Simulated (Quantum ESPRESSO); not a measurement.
Entries from a set of simulations; values are calculated unless marked as measured.

```json
{"subject": "LaS (Fm-3m): phonons by linear response", "lattice_ang": [[-2.8844, 0.0, 2.8844], [0.0, 2.8844, 2.8844], [-2.8844, 2.8844, 0.0]], "atoms": [["La", 0.0, 0.0, 0.0], ["S", 0.5, 0.5, 0.5]], "method": "DFT LDA, scalar-relativistic, plane waves, GBRV ultrasoft pseudopotentials", "program": "Quantum ESPRESSO 7.5", "settings_of_one_run": "cutoff 40 Ry, 12×12×12 k-mesh, Marzari-Vanderbilt occupations, smearing width 0.02 Ry, response threshold 1.00e-18, 2×2×2 q-mesh", "notes": "These are harmonic frequencies at zero temperature: anharmonic shifts and linewidths and thermal expansion are left out. Spin-orbit coupling is left out, which can matter for the heavy elements here. In a metal the frequencies hang on the k mesh and the smearing, most of all near Kohn anomalies. The runs are without spin polarisation, although the cell has an odd electron count or an open d or f shell, so a magnetic state was not tested. The q mesh stands for a supercell only 8.2 Å across, so branches between the solved wavevectors are rough.", "results": {"space_group_after_relaxation": "Fm-3m", "volume_per_atom": "24.0 Å³", "highest_optical_zone_centre_mode_no_lo_to_term": "275.9 cm⁻¹", "q_mesh": "2×2×2", "lowest_mode_on_the_q_mesh_acoustic_ones_at_the_zone_centre_apart": "87.1 cm⁻¹", "zero_point_energy_per_atom": "33.5 meV", "heat_capacity_at_300_k": "23.2 J/(mol atoms K)", "vibrational_entropy_at_300_k": "32.7 J/(mol atoms K)", "imaginary_modes_on_the_q_mesh": "none"}}
```

Wall times in the study that this comes from, which may hold more runs than are used here (LDA, LaS, 2 atoms), on shared hosts:

| program | run | k-mesh | cutoff | q-mesh | hardware | runs | wall time |
| --- | --- | --- | --- | --- | --- | --- | --- |
| Quantum ESPRESSO's pw.x | SCF | 6×6×6 | 40 Ry | – | 4 MPI ranks of Arm Neoverse N1 | 1 | 7.8 s |
| Quantum ESPRESSO's pw.x | cell relaxation | 12×12×12 | 48 Ry | – | 4 MPI ranks of Arm Neoverse N1 | 1 | 3.3 min |
| Quantum ESPRESSO's pw.x | SCF | 12×12×12 | 40 Ry | – | 4 MPI ranks of Arm Neoverse N1 | 1 | 25 s |
| Quantum ESPRESSO's ph.x | phonons by linear response | 12×12×12 | 40 Ry | 2×2×2 | 4 MPI ranks of Arm Neoverse N1 | 1 | 16 min |
| Quantum ESPRESSO's q2r.x | real-space force constants | 12×12×12 | 40 Ry | 2×2×2 | 1 thread of Arm Neoverse N1 | 1 | 0.48 s |
| Quantum ESPRESSO's matdyn.x | phonon dispersion | 12×12×12 | 40 Ry | 2×2×2 | 1 thread of Arm Neoverse N1 | 3 | 0.48 to 0.49 s each |
| Quantum ESPRESSO's matdyn.x | phonon density of states | 12×12×12 | 40 Ry | 2×2×2 | 1 thread of Arm Neoverse N1 | 1 | 9.9 s |
| Quantum ESPRESSO's dynmat.x | zone-centre modes, IR and Raman | 12×12×12 | 40 Ry | – | 1 thread of Arm Neoverse N1 | 3 | 0.48 s each |

Each time is that of one step. Some steps read the files of earlier runs, which need not all be listed here.

[Host names and launcher messages were left out of these logs when they were recorded.]

[Logs are printed without paths, hosts, clocks, repeated set-up lines and the standing remarks that a program may print on its own settings, such as how far it seeks lower states.]

[Hosts, paths, dates, database ids (printed as entryN), source tags and the programs' standing remarks are cut or masked in the printed files.]
